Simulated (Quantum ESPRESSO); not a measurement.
# Magnetic state of SmSF from several starts, part 2 of 2

A self-consistent run ends on one state, which hangs on the start. Several orders of SmSF are started in Quantum ESPRESSO and their energies compared.

Quantum ESPRESSO 7.5; PBE with U = 6 eV on Sm f (atomic projectors); plane waves with SSSP 1.3 efficiency PBE potentials, no spin-orbit coupling.

So far, absolute magnetization (μB): step 2 (start 1: ferro ++) 11.4.

## (3) Run 2, typed as antiferro +−

pw.in reads:

```
&CONTROL
  calculation = 'scf'
  prefix = 'pwscf'
  outdir = './tmp'
  pseudo_dir = './pseudo'
  disk_io = 'nowf'
/
&SYSTEM
  ibrav = 0
  nat = 6
  ntyp = 4
  ecutwfc = 45
  ecutrho = 360
  nbnd = 39
  occupations = 'smearing'
  smearing = 'fd'
  degauss = 0.00999582
  nspin = 2
  starting_magnetization(1) = 0.3125
  starting_magnetization(2) = -0.3125
  starting_magnetization(3) = 0
  starting_magnetization(4) = 0
/
&ELECTRONS
  conv_thr = 6d-07
  electron_maxstep = 150
  mixing_beta = 0.3
/
ATOMIC_SPECIES
Sm1   150.3600 Sm.paw.z_16.atompaw.wentzcovitch.v1.2.upf
Sm2   150.3600 Sm.paw.z_16.atompaw.wentzcovitch.v1.2.upf
S      32.0600 s_pbe_v1.4.uspp.F.UPF
F      18.9984 f_pbe_v1.4.uspp.F.UPF
CELL_PARAMETERS bohr
   7.3389403776    0.0000000000    0.0000000000
   0.0000000000    7.3389403776    0.0000000000
   0.0000000000    0.0000000000   13.0003708744
ATOMIC_POSITIONS crystal
Sm1     0.5000000000    0.0000000000    0.2294300000
Sm2     0.0000000000    0.5000000000    0.7705700000
S       0.5000000000    0.0000000000    0.6470000000
S       0.0000000000    0.5000000000    0.3530000000
F       0.0000000000    0.0000000000    0.0000000000
F       0.5000000000    0.5000000000    0.0000000000
K_POINTS automatic
6 6 6 0 0 0
HUBBARD {atomic}
U Sm1-4f 6.0000
U Sm2-4f 6.0000
```

Started as:

```sh
> OMP_NUM_THREADS=1 mpirun -n 2 pw.x -nk 2 -in pw.in > pw.out
```

The log of the run:

```text
[banner, memory and clock lines left out]
Program PWSCF v.7.5 starts

     file Sm.paw.z_16.atompaw.wentzcovitch.v1.2.upf: wavefunction(s)  6S 0P 5D 0D 4F 0F renormalized
     file Sm.paw.z_16.atompaw.wentzcovitch.v1.2.upf: wavefunction(s)  6S 0P 5D 0D 4F 0F renormalized
     Message from routine setup:
     using ibrav=0 with symmetry is DISCOURAGED, use correct ibrav instead

     bravais-lattice index     =            0
     lattice parameter (alat)  =       7.3389  a.u.
     unit-cell volume          =     700.2006 (a.u.)^3
     number of atoms/cell      =            6
     number of atomic types    =            4
     number of electrons       =        58.00
     number of Kohn-Sham states=           39
     kinetic-energy cutoff     =      45.0000  Ry
     charge density cutoff     =     360.0000  Ry
     scf convergence threshold =      6.0E-07
     mixing beta               =       0.3000
     number of iterations used =            8  plain     mixing
     Exchange-correlation=  SLA  PW   PBX  PBC
                           (   1   4   3   4   0   0   0)
     Hubbard projectors: atomic
     Hubbard parameters of DFT+U (Dudarev formulation) in eV:
     U(Sm1-4f) =  6.0000
     U(Sm2-4f) =  6.0000

     Internal variables: lda_plus_u =T, lda_plus_u_kind = 0

     Internal variables: orbital_resolved =F, hub_pot_fix =F, apply_U = F

     celldm(1)=   7.338940  celldm(2)=   0.000000  celldm(3)=   0.000000
     celldm(4)=   0.000000  celldm(5)=   0.000000  celldm(6)=   0.000000

     crystal axes: (cart. coord. in units of alat)
               a(1) = (   1.000000   0.000000   0.000000 )
               a(2) = (   0.000000   1.000000   0.000000 )
               a(3) = (   0.000000   0.000000   1.771423 )

     reciprocal axes: (cart. coord. in units 2 pi/alat)
               b(1) = (  1.000000  0.000000  0.000000 )
               b(2) = (  0.000000  1.000000  0.000000 )
               b(3) = (  0.000000  0.000000  0.564518 )

     PseudoPot. # 1 for Sm read from file:
     Sm.paw.z_16.atompaw.wentzcovitch.v1.2.upf
     Pseudo is Projector augmented-wave + core cor, Zval = 16.0

     PseudoPot. # 2 for Sm read from file:
     Sm.paw.z_16.atompaw.wentzcovitch.v1.2.upf
     Pseudo is Projector augmented-wave + core cor, Zval = 16.0

     PseudoPot. # 3 for S  read from file:
     s_pbe_v1.4.uspp.F.UPF
     Pseudo is Ultrasoft + core correction, Zval =  6.0

     PseudoPot. # 4 for F  read from file:
     f_pbe_v1.4.uspp.F.UPF
     Pseudo is Ultrasoft, Zval =  7.0

     atomic species   valence    mass     pseudopotential
     Sm1              16.00   150.36000     Sm( 1.00)
     Sm2              16.00   150.36000     Sm( 1.00)
     S                 6.00    32.06000     S ( 1.00)
     F                 7.00    18.99840     F ( 1.00)

     Starting magnetic structure
     atomic species   magnetization
     Sm1             0.312
     Sm2            -0.312
     S               0.000
     F               0.000

      8 Sym. Ops. (no inversion) found ( 4 have fractional translation)

   Cartesian axes

     site n.     atom                  positions (alat units)
         1        Sm1    tau(   1) = (   0.5000000   0.0000000   0.4064177  )
         2        Sm2    tau(   2) = (   0.0000000   0.5000000   1.3650057  )
         3        S      tau(   3) = (   0.5000000   0.0000000   1.1461110  )
         4        S      tau(   4) = (   0.0000000   0.5000000   0.6253125  )
         5        F      tau(   5) = (   0.0000000   0.0000000   0.0000000  )
         6        F      tau(   6) = (   0.5000000   0.5000000   0.0000000  )

     number of k points=    40  Fermi-Dirac smearing, width (Ry)=  0.0100
                       cart. coord. in units 2pi/alat
        k(    1) = (   0.0000000   0.0000000   0.0000000), wk =   0.0046296
        k(    2) = (   0.0000000   0.0000000   0.0940863), wk =   0.0092593
        k(    3) = (   0.0000000   0.0000000   0.1881726), wk =   0.0092593
        k(    4) = (   0.0000000   0.0000000  -0.2822589), wk =   0.0046296
        k(    5) = (   0.0000000   0.1666667   0.0000000), wk =   0.0185185
        [... 35 further k-points ...]

     Dense  grid:    80683 G-vectors     FFT dimensions: (  48,  48,  80)

     Smooth grid:    28615 G-vectors     FFT dimensions: (  32,  32,  60)

     Generating pointlists ...
     new r_m :   0.2658 (alat units)  1.9506 (a.u.) for type    1
     new r_m :   0.2658 (alat units)  1.9506 (a.u.) for type    2
     new r_m :   0.3051 (alat units)  2.2393 (a.u.) for type    3
     new r_m :   0.2658 (alat units)  1.9506 (a.u.) for type    4

     Initial potential from superposition of free atoms

     starting charge      57.9887, renormalised to      58.0000

     STARTING HUBBARD OCCUPATIONS:

     =================== HUBBARD OCCUPATIONS ===================
     ------------------------ ATOM    1 ------------------------
     Tr[ns(  1)] (up, down, total) =   5.00000  0.00000  5.00000
     Atomic magnetic moment for atom   1 =   5.00000
     [... lines left out ...]
     ------------------------ ATOM    2 ------------------------
     Tr[ns(  2)] (up, down, total) =   0.00000  5.00000  5.00000
     Atomic magnetic moment for atom   2 =  -5.00000
     [... lines left out ...]
     Number of occupied Hubbard levels =   10.0000

     Atomic wfc used for Hubbard projectors are NOT orthogonalized

     Starting wfcs are   80 randomized atomic wfcs
     Checking if some PAW data can be deallocated...

     Self-consistent Calculation

     iteration #  1     ecut=    45.00 Ry     beta= 0.30
     Davidson diagonalization with overlap
     ethr =  1.00E-02,  avg # of iterations =  2.0

     =================== HUBBARD OCCUPATIONS ===================
     ------------------------ ATOM    1 ------------------------
     Tr[ns(  1)] (up, down, total) =   6.82916  0.03259  6.86174
     Atomic magnetic moment for atom   1 =   6.79657
     [... lines left out ...]
     ------------------------ ATOM    2 ------------------------
     Tr[ns(  2)] (up, down, total) =   0.03162  6.69323  6.72485
     Atomic magnetic moment for atom   2 =  -6.66162
     [... lines left out ...]
     Number of occupied Hubbard levels =   13.5866

     total energy              =   -1352.95716191 Ry
     estimated scf accuracy    <       3.63972858 Ry

     total magnetization       =     0.16 Bohr mag/cell
     absolute magnetization    =    13.82 Bohr mag/cell

     iteration #  2     ecut=    45.00 Ry     beta= 0.30
     Davidson diagonalization with overlap
     ethr =  6.28E-03,  avg # of iterations =  6.5

     total energy              =   -1353.18712431 Ry
     estimated scf accuracy    <      10.56221114 Ry

     total magnetization       =    -4.00 Bohr mag/cell
     absolute magnetization    =     9.70 Bohr mag/cell

     [... further iterations left out ...]

     iteration # 78     ecut=    45.00 Ry     beta= 0.30
     Davidson diagonalization with overlap
     ethr =  1.84E-09,  avg # of iterations =  1.0

     total energy              =   -1354.48866131 Ry
     estimated scf accuracy    <       0.00000130 Ry

     total magnetization       =     0.01 Bohr mag/cell
     absolute magnetization    =    11.23 Bohr mag/cell

     iteration # 79     ecut=    45.00 Ry     beta= 0.30
     Davidson diagonalization with overlap
     ethr =  1.84E-09,  avg # of iterations =  1.0

     Magnetic moment per site  (integrated on atomic sphere of radius R)
     atom   1 (R=0.266)  charge= 12.3823  magn=  5.3029
     atom   2 (R=0.266)  charge= 12.3490  magn= -5.2401
     atom   3 (R=0.305)  charge=  5.2822  magn=  0.0862
     atom   4 (R=0.305)  charge=  5.2737  magn= -0.1365
     atom   5 (R=0.266)  charge=  7.2623  magn= -0.0013
     atom   6 (R=0.266)  charge=  7.2623  magn= -0.0013

     End of self-consistent calculation

     =================== HUBBARD OCCUPATIONS ===================
     ------------------------ ATOM    1 ------------------------
     Tr[ns(  1)] (up, down, total) =   5.52839  0.03819  5.56658
     Atomic magnetic moment for atom   1 =   5.49019
     [... lines left out ...]
     ------------------------ ATOM    2 ------------------------
     Tr[ns(  2)] (up, down, total) =   0.04016  5.44641  5.48657
     Atomic magnetic moment for atom   2 =  -5.40625
     [... lines left out ...]
     Number of occupied Hubbard levels =   11.0532

     [... lines left out ...]
     the Fermi energy is    10.0806 ev

!    total energy              =   -1354.48866158 Ry
     estimated scf accuracy    <       0.00000035 Ry
     smearing contrib. (-TS)   =      -0.05179534 Ry
     internal energy E=F+TS    =   -1354.43686624 Ry

     The total energy is F=E-TS. E is the sum of the following terms:
     one-electron contribution =    -156.94959872 Ry
     hartree contribution      =     125.31135470 Ry
     xc contribution           =     -73.48309258 Ry
     ewald contribution        =    -351.92963548 Ry
     Hubbard energy            =       0.45478420 Ry
     one-center paw contrib.   =    -897.84067837 Ry

     total magnetization       =     0.01 Bohr mag/cell
     absolute magnetization    =    11.24 Bohr mag/cell

     convergence has been achieved in  79 iterations
```

Elapsed: 29 min, on 2 MPI ranks of Arm Neoverse N1, shared host; peak memory 1.2 GiB; 58 min of CPU time.

Spin moment in the atom's sphere by atom:

| atom | spin moment in the atom's sphere (μB) |
| --- | --- |
| Sm1 | 5.30 |
| Sm2 | -5.24 |
| S3 | 0.09 |
| S4 | -0.14 |
| F5 | 0.00 |
| F6 | 0.00 |

This step gave:

```yaml
smearing_term_ts: 0.7047 eV
magnetization: 0.012 μB
absolute_magnetization: 11.23 μB
final_state: antiferromagnetic
```

Spin density in the ac plane at fractional y = 0.000, with atoms of Sm and S and F within 0.2 Å of it.

Ten even steps from '_' (0.0 e/Å³) to '@' (6.9 e/Å³), each cell a mean:
```
____________________________
____________________________
____________________________
____________________________
____________________________
____________________________
____________________________
____________________________
____________________________
____________________________
____________________________
____________________________
____________________________
____________________________
____________________________
____________....____________
__________..--==--..________
________..--##%%**::________
________..==%%@@**::________
__________::++**==..________
____________..::..__________
____________________________
____________________________
____________________________
```
Columns run along a (3.9 Å), rows up along c (6.9 Å). Atoms in or near the plane, at fractional coordinates: Sm at (0.50, 0.23), S at (0.50, 0.65), F at (0.00, 0.00).

Valence density in the ac plane at fractional y = 0.000, with atoms of Sm and S and F within 0.2 Å of it. It is the smooth field of the valence electrons, not physical close to the nuclei.

Ten steps, logarithmic in the rise over the least value, from '_' (0 e/Å³) to '@' (13 e/Å³), each cell a mean:
```
@@%%++::..__________..--**%%
##**==..____________..::==**
==--::..______________..::--
......__............____....
______....::::--::::....____
____....::--======--::..____
____..::--==========--::..__
____..--============--::..__
____..--============--::..__
____..::============--::..__
____..::--========--::..____
______..::--------::....____
________....::::::....______
________....::::....________
________..::------::..______
______..--==****++==::..____
____..::==**##%%##**--..____
____..--**##%%@@%%##==::..__
____..--**%%%%@@%%##++::..__
......--++##%%%%%%**==::....
::::::::==++**##**++--::::::
++++--::::--====----::::==++
%%##++::....::::......--**%%
@@%%**--..__________..==##@@
```
Columns run along a (3.9 Å), rows up along c (6.9 Å). Atoms in or near the plane, at fractional coordinates: Sm at (0.50, 0.23), S at (0.50, 0.65), F at (0.00, 0.00).

## (4) Run 3, typed as no spin polarisation

pw.in reads:

```
&CONTROL
  calculation = 'scf'
  prefix = 'pwscf'
  outdir = './tmp'
  pseudo_dir = './pseudo'
  disk_io = 'nowf'
/
&SYSTEM
  ibrav = 0
  nat = 6
  ntyp = 3
  ecutwfc = 45
  ecutrho = 360
  nbnd = 39
  occupations = 'smearing'
  smearing = 'fd'
  degauss = 0.00999582
/
&ELECTRONS
  conv_thr = 6d-07
  electron_maxstep = 150
  mixing_beta = 0.3
/
ATOMIC_SPECIES
Sm    150.3600 Sm.paw.z_16.atompaw.wentzcovitch.v1.2.upf
S      32.0600 s_pbe_v1.4.uspp.F.UPF
F      18.9984 f_pbe_v1.4.uspp.F.UPF
CELL_PARAMETERS bohr
   7.3389403776    0.0000000000    0.0000000000
   0.0000000000    7.3389403776    0.0000000000
   0.0000000000    0.0000000000   13.0003708744
ATOMIC_POSITIONS crystal
Sm      0.5000000000    0.0000000000    0.2294300000
Sm      0.0000000000    0.5000000000    0.7705700000
S       0.5000000000    0.0000000000    0.6470000000
S       0.0000000000    0.5000000000    0.3530000000
F       0.0000000000    0.0000000000    0.0000000000
F       0.5000000000    0.5000000000    0.0000000000
K_POINTS automatic
6 6 6 0 0 0
HUBBARD {atomic}
U Sm-4f 6.0000
```

The log of the run:

```text
     [... lines left out ...]
Program PWSCF v.7.5 starts
     [... lines left out ...]
     number of atoms/cell      =            6
     [... lines left out ...]
     number of electrons       =        58.00
     number of Kohn-Sham states=           39
     kinetic-energy cutoff     =      45.0000  Ry
     charge density cutoff     =     360.0000  Ry
     scf convergence threshold =      6.0E-07
     [... lines left out ...]
     16 Sym. Ops., with inversion, found ( 8 have fractional translation)
     [... lines left out ...]
     number of k points=    40  Fermi-Dirac smearing, width (Ry)=  0.0100
     [... lines left out ...]
     iteration # 37     ecut=    45.00 Ry     beta= 0.30
     [... lines left out ...]
     Tr[ns(  1)] =   5.40047
     [... lines left out ...]
     Tr[ns(  2)] =   5.40047
     [... lines left out ...]
     the Fermi energy is    10.7967 ev
!    total energy              =   -1353.15933550 Ry
     estimated scf accuracy    <       0.00000046 Ry
     smearing contrib. (-TS)   =      -0.12787299 Ry
     [... lines left out ...]
     convergence has been achieved in  37 iterations
```

The job ended after 6.5 min (2 MPI ranks; peak memory 1 GiB).

Read from the output:

* smearing term TS: 1.740 eV
* final state: non-magnetic (no spin polarisation)

## (5) The states side by side

An order is kept where moments of 0.15 μB or more survive with the typed signs; meshes match where a doubled cell samples the same k points as the first cell.

Orders:

```csv
start,final state,typed order kept,energy over the lowest (meV a seeded atom),largest site moment (μB),net moment (μB a cell of the first run),mesh matched,CPU time (s)
ferro ++,ferromagnetic,yes,0,5.275,10.39,yes,881.9
antiferro +-,antiferromagnetic,yes,1493,5.303,0.01238,yes,3507
no spin polarisation,non-magnetic,-,10536,0,0,yes,785.3
```

## (6) Fillings of the first corrected shells

| start | type | spin | occupation numbers |
| --- | --- | --- | --- |
| ferro ++ | Sm | up | 0.010 0.733 0.733 0.997 0.998 1.000 1.000 |
| ferro ++ | Sm | down | 0.003 0.003 0.006 0.007 0.007 0.007 0.008 |
| ferro ++ | Sm | up | 0.010 0.733 0.733 0.997 0.998 1.000 1.000 |
| ferro ++ | Sm | down | 0.003 0.003 0.006 0.007 0.007 0.007 0.008 |
| antiferro +- | Sm1 | up | 0.681 0.697 0.697 0.718 0.736 1.000 1.000 |
| antiferro +- | Sm1 | down | 0.003 0.003 0.006 0.006 0.006 0.007 0.007 |
| antiferro +- | Sm2 | up | 0.003 0.003 0.006 0.007 0.007 0.007 0.007 |
| antiferro +- | Sm2 | down | 0.602 0.602 0.609 0.631 1.001 1.001 1.001 |

## (7) What came out

- moments, largest by run: 5.28, 5.30, 0 μB
- spread of the energies of the runs with moments: 1493 meV a seeded atom

What this shows: Under a U these runs seem to end in unlike orbital states: the fillings of their corrected shells differ, or their energies lie too far apart for exchange alone. The differences are then no exchange energies, and the ranking says little of the magnetic order. Seeding all runs from one set of occupation matrices is the usual remedy. Open 4f shells have many stationary orbital fillings, so the state need not be the lowest, and spin-only moments miss the orbital part. Energies are free energies at an electronic temperature of 1580 K, which lowers moments and differences where the moments are itinerant. The cutoff lies under the 50 Ry that these files are usually run at. Degenerate orbitals of a corrected shell are partly filled. Whether a state of lower symmetry lies under this one was not tested; under a U it often does.

[Logs and program files are shortened in this print: banners, set-up blocks, solver, clock and traceback lines can be left out without a mark of their own.]

[Logs are printed without paths, hosts, clocks, repeated set-up lines and the standing remarks that a program may print on its own settings, such as how far it seeks lower states.]

[Hosts, paths, dates, database ids (printed as entryN), source tags and the programs' standing remarks are cut or masked in the printed files.]

[Where a cell is said to come from a database of computed structures, the database is the Materials Project.]
